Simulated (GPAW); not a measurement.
## CuI (P6_3mc): G0W0 with GPAW, start to end

Wanted: ground state, empty states, screening and self-energy for CuI (P6_3mc).

Calculated with GPAW 26.7.0; LDA and many-body steps on it, plane waves.

Most raw output is cut from this account.

## (1) The starting structure

Symmetry: P6_3mc, No. 186, hexagonal system. The conventional cell has a = 4.310 Å, b = 4.310 Å, c = 7.090 Å, α = 90.00°, β = 90.00°, γ = 120.00°. Cu has 4 I at 2.62 to 2.73 Å nearest. Nearest to I lie 4 Cu at 2.62 to 2.73 Å. Farther neighbours and most contacts between anions are not listed.

As a file:

```cif
data_structure
_symmetry_space_group_name_H-M 'P 1'
_symmetry_Int_Tables_number 1
_cell_length_a 4.3100
_cell_length_b 4.3100
_cell_length_c 7.0900
_cell_angle_alpha 90.000
_cell_angle_beta 90.000
_cell_angle_gamma 120.000
_cell_volume 114.06
loop_
_atom_site_label
_atom_site_type_symbol
_atom_site_fract_x
_atom_site_fract_y
_atom_site_fract_z
_atom_site_occupancy
Cu1 Cu 0.33333 0.66667 0.00000 1
Cu2 Cu 0.66667 0.33333 0.50000 1
I3 I 0.33333 0.66667 0.38500 1
I4 I 0.66667 0.33333 0.88500 1
```

The cell and positions come from the Crystallography Open Database and are kept as given unless a step says otherwise. This is not the form that CuI usually takes at ambient conditions. Spin-orbit coupling is left out unless a step names it.

## (2) Ground state

This step: GPAW 26.7.0; DFT, LDA, plane waves, PAW.

The ground-state density comes first.

File run.py:

```python
import json
import numpy as np
from gpaw.mpi import world
from ase import Atoms
from gpaw import GPAW, PW, FermiDirac

atoms = Atoms(['Cu', 'Cu', 'I', 'I'],
    cell=[[4.3100000000, 0.0000000000, 0.0000000000],
      [-2.1550000000, 3.7325694903, 0.0000000000],
      [0.0000000000, 0.0000000000, 7.0900000000]],
    scaled_positions=[[0.3333333333, 0.6666666667, 0.0000000000],
      [0.6666666667, 0.3333333333, 0.5000000000],
      [0.3333333333, 0.6666666667, 0.3850000000],
      [0.6666666667, 0.3333333333, 0.8850000000]],
    pbc=(True, True, True))
calc = GPAW(mode=PW(600),
    xc='LDA',
    kpts={'size': (6, 6, 4), 'gamma': True},
    occupations=FermiDirac(0.001),
    nbands=-8,
    convergence={'density': 1e-6, 'bands': -3},
    maxiter=100,
    txt='gs.txt')
atoms.calc = calc
res = {'energy': atoms.get_potential_energy()}
kpts = calc.get_ibz_k_points()
res['kpts'] = kpts
res['eigenvalues'] = [calc.get_eigenvalues(kpt=k) for k in range(len(kpts))]
res['n_electrons'] = calc.get_number_of_electrons()
calc.write('gs.gpw')

if world.rank == 0:
    with open('result.json', 'w') as f:
        json.dump(res, f, default=lambda x: x.tolist())
```

On the command line:

```sh
mpirun -n 4 gpaw python run.py
```

It took 10 s on 4 MPI ranks of Arm Neoverse V2, shared host; peak memory 0.81 GiB; 40 s of CPU time.

This step gave:

| Item | Value |
| --- | --- |
| total energy | -13.55 eV |
| gap | 0.9390 eV |
| k of the valence top | 0, 0, 0 |
| k of the conduction bottom | 0, 0, 0 |
| least direct gap | 0.9390 eV |

The gap is direct, at Γ.

## (3) Empty states on the mesh, 3×3×2 mesh, 195 bands

The sums over transitions need many empty states on a uniform mesh; this step solves for them.

File run.py:

```python
import json
import numpy as np
from gpaw.mpi import world
from gpaw import GPAW

calc = GPAW('gs.gpw').fixed_density(kpts={'size': (3, 3, 2), 'gamma': True},
    nbands=227,
    convergence={'bands': 195},
    txt='nscf.txt')
calc.write('full.gpw', mode='all')
res = {}
kpts = calc.get_ibz_k_points()
res['kpts'] = kpts
res['eigenvalues'] = [calc.get_eigenvalues(kpt=k) for k in range(len(kpts))]
res['n_electrons'] = calc.get_number_of_electrons()

if world.rank == 0:
    with open('result.json', 'w') as f:
        json.dump(res, f, default=lambda x: x.tolist())
```

On the command line:

```sh
mpirun -n 4 gpaw python run.py
```

Elapsed: 48 s, on 4 MPI ranks; peak memory 0.88 GiB.

This step gave:

| Property | Result |
| --- | --- |
| gap | 0.9390 eV |
| k of the valence top | 0, 0, 0 |
| k of the conduction bottom | 0, 0, 0 |
| least direct gap | 0.9390 eV |
| k points computed | 6 |
| lowest point of the top converged band, above the valence top | 70.4127 eV |

On this mesh the gap is 0.939 eV.

## (4) Screening and self-energy, 3×3×2 mesh, 86 bands, screening to 48 eV

Now the one-shot GW correction: screening in the RPA, then the self-energy of the levels asked for.

This step: G0W0 on LDA, plane waves, PAW.

File run.py:

```python
import json
import numpy as np
from gpaw.mpi import world
from gpaw.response.g0w0 import G0W0

gw = G0W0('full.gpw',
    filename='gw',
    kpts=[0],
    bands=(16, 20),
    ecut=48,
    nbands=86,
    integrate_gamma='WS',
    ppa=True)
gw.calculate()
res = {mode: {k: v for k, v in r.items() if k != 'sigma_eskwn'}
       for mode, r in gw.all_results.items()}

if world.rank == 0:
    with open('result.json', 'w') as f:
        json.dump(res, f, default=lambda x: x.tolist())
```

On the command line:

```sh
mpirun -n 4 gpaw python run.py
```

The job ended after 12 s (4 MPI ranks; peak memory 1.2 GiB; 47 s of CPU time).

This step gave:

```
G0W0 gap on the points computed              : 2.640 eV
least direct G0W0 gap on the computed points : 2.640 eV
Z at the valence top                         : 0.7510
Z at the conduction bottom                   : 0.8072
starting gap on the mesh                     : 0.9390 eV
k of the valence top                         : 0, 0, 0
k of the conduction bottom                   : 0, 0, 0
```

The gap on the mesh goes from 0.94 eV to 2.64 eV, a correction of +1.70 eV.

Limits: finite bands, cutoff and mesh; d shell near the gap, gap tends to lie low; no spin-orbit coupling; coarse k mesh. v1 is the top filled band, c1 the lowest empty one. The levels before and after the correction (eV, zero at the valence-band top of each column):

```tsv
	conduction bottom	valence top
Kohn-Sham	0.94	0.00
G0W0	2.64	0.00
```

```tsv
	level	energy (eV)
Kohn-Sham	Γ v2-v1	0.000
Kohn-Sham	Γ c1	0.939
Kohn-Sham	Γ c2	1.797
G0W0	Γ v2-v1	0.000
G0W0	Γ c1	2.640
G0W0	Γ c2	3.437
```

## (5) Where the time went

Times are wall times on 4 MPI ranks of Arm Neoverse V2, shared host, good to a factor of about two.

```tsv
step	time	share	memory (GiB)
ground state	10 s	15 %	0.81
empty states on the mesh	48 s	68 %	0.88
screening and self-energy	12 s	17 %	1.2
```

## (6) Outcome

* LDA gap: 0.94 eV, direct
* G0W0 gap on the mesh: 2.64 eV
* GW settings: 3×3×2 mesh, 86 bands, screening to 48 eV, Godby-Needs plasmon pole
* known limits: not at the basis limit; d shell near the gap, gap tends to lie low; no spin-orbit coupling; coarse k mesh

G0W0 moves the gap on the mesh from 0.94 eV to 2.64 eV (+1.70 eV), with Z of 0.75 and 0.81 at the edges. Only 1 of the mesh's irreducible points was corrected, so a valley elsewhere could overtake. The dearest step here is «empty states on the mesh». Bands and cutoff are finite, so the gap is not at the basis limit. The miss can reach some tenths of an eV and take either sign; the mesh is an error of its own. These stock PAW sets were not made for GW; the filled d or f shell of I lies in the frozen core, which bears on start and correction. In the G0W0 run levels were corrected at 1 k point alone, so a gap called «on the mesh» is the least over those, and an edge elsewhere would be missed. The 3×3×2 mesh is coarse for this cell, which bears on the long-range parts of exchange and screening. A d shell, filled or nearly so, lies near the gap. One-shot GW converges very slowly in bands there, not always from below, and on a semilocal start the gap tends to come out low; starts rich in exact exchange can overshoot instead. The many-body steps are scalar-relativistic: spin-orbit coupling is not in them.

[Paths, hosts, dates, memory and timing lines, banners, echoed tables and standing remarks are left out of the program output.]

[Logs are printed without paths, hosts, clocks, repeated set-up lines and the standing remarks that a program may print on its own settings, such as how far it seeks lower states.]

[Runs of the session that timed out or met a known fault of the program may be left out.]

[Hosts, paths, dates, database ids (printed as entryN), source tags and the programs' standing remarks are cut or masked in the printed files.]
